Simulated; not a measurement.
Consider LiTiTe2 (P-3m1).

```yaml
crystal:
  lattice:
    - [2.82994, -2.82994, 0.00000]
    - [-2.82994, 0.00000, -2.82994]
    - [3.97133, 3.97133, -3.97133]
  atoms:
    - { symbol: Li, position: [0.00000, 0.00000, 0.50000] }
    - { symbol: Ti, position: [0.00000, 0.00000, 0.00000] }
    - { symbol: Te, position: [0.33333, 0.66667, 0.23864] }
    - { symbol: Te, position: [0.66667, 0.33333, 0.76136] }
```

The cell and positions are those that the Materials Project relaxed with its own functionals (PBE, PBE+U or r2SCAN), kept fixed. Spin-orbit coupling is left out unless a run names it. PAW set soft_2, made with PBE.

A constrained-RPA run (non-magnetic LDA; Ti d, bands v1 to c4, 6×6×4 mesh, medium accuracy) builds 5 functions on bands 3.0 eV wide, with 1.0 electrons in the window. The bare on-site interaction is 12.0 eV and the bare J 0.37 eV.

Q: Estimate U, U′ and J.

On the Ti d shell, U = 1.57 eV (13 % of the bare value), U′ = 1.01 eV, J = 0.26 eV.

The parent state is non-magnetic and the interaction static (zero frequency); U depends on the window and the orbitals, so it belongs to this model alone.

Measured cost: 10 min on 4 threads of Arm Neoverse V1, shared host (SCF and constrained RPA, LDA, LiTiTe2, 4 atoms, k-mesh 6×6×4, cutoff 420 eV, screening k-mesh 6×6×4).

[Paths, hosts, dates, memory and timing lines, banners, echoed tables and standing remarks are left out of the program output.]

[Logs are printed without paths, hosts, clocks, repeated set-up lines and the standing remarks that a program may print on its own settings, such as how far it seeks lower states.]

[Runs of the session that timed out or met a known fault of the program may be left out.]

[Hosts, paths, dates, database ids (printed as entryN), source tags and the programs' standing remarks are cut or masked in the printed files.]
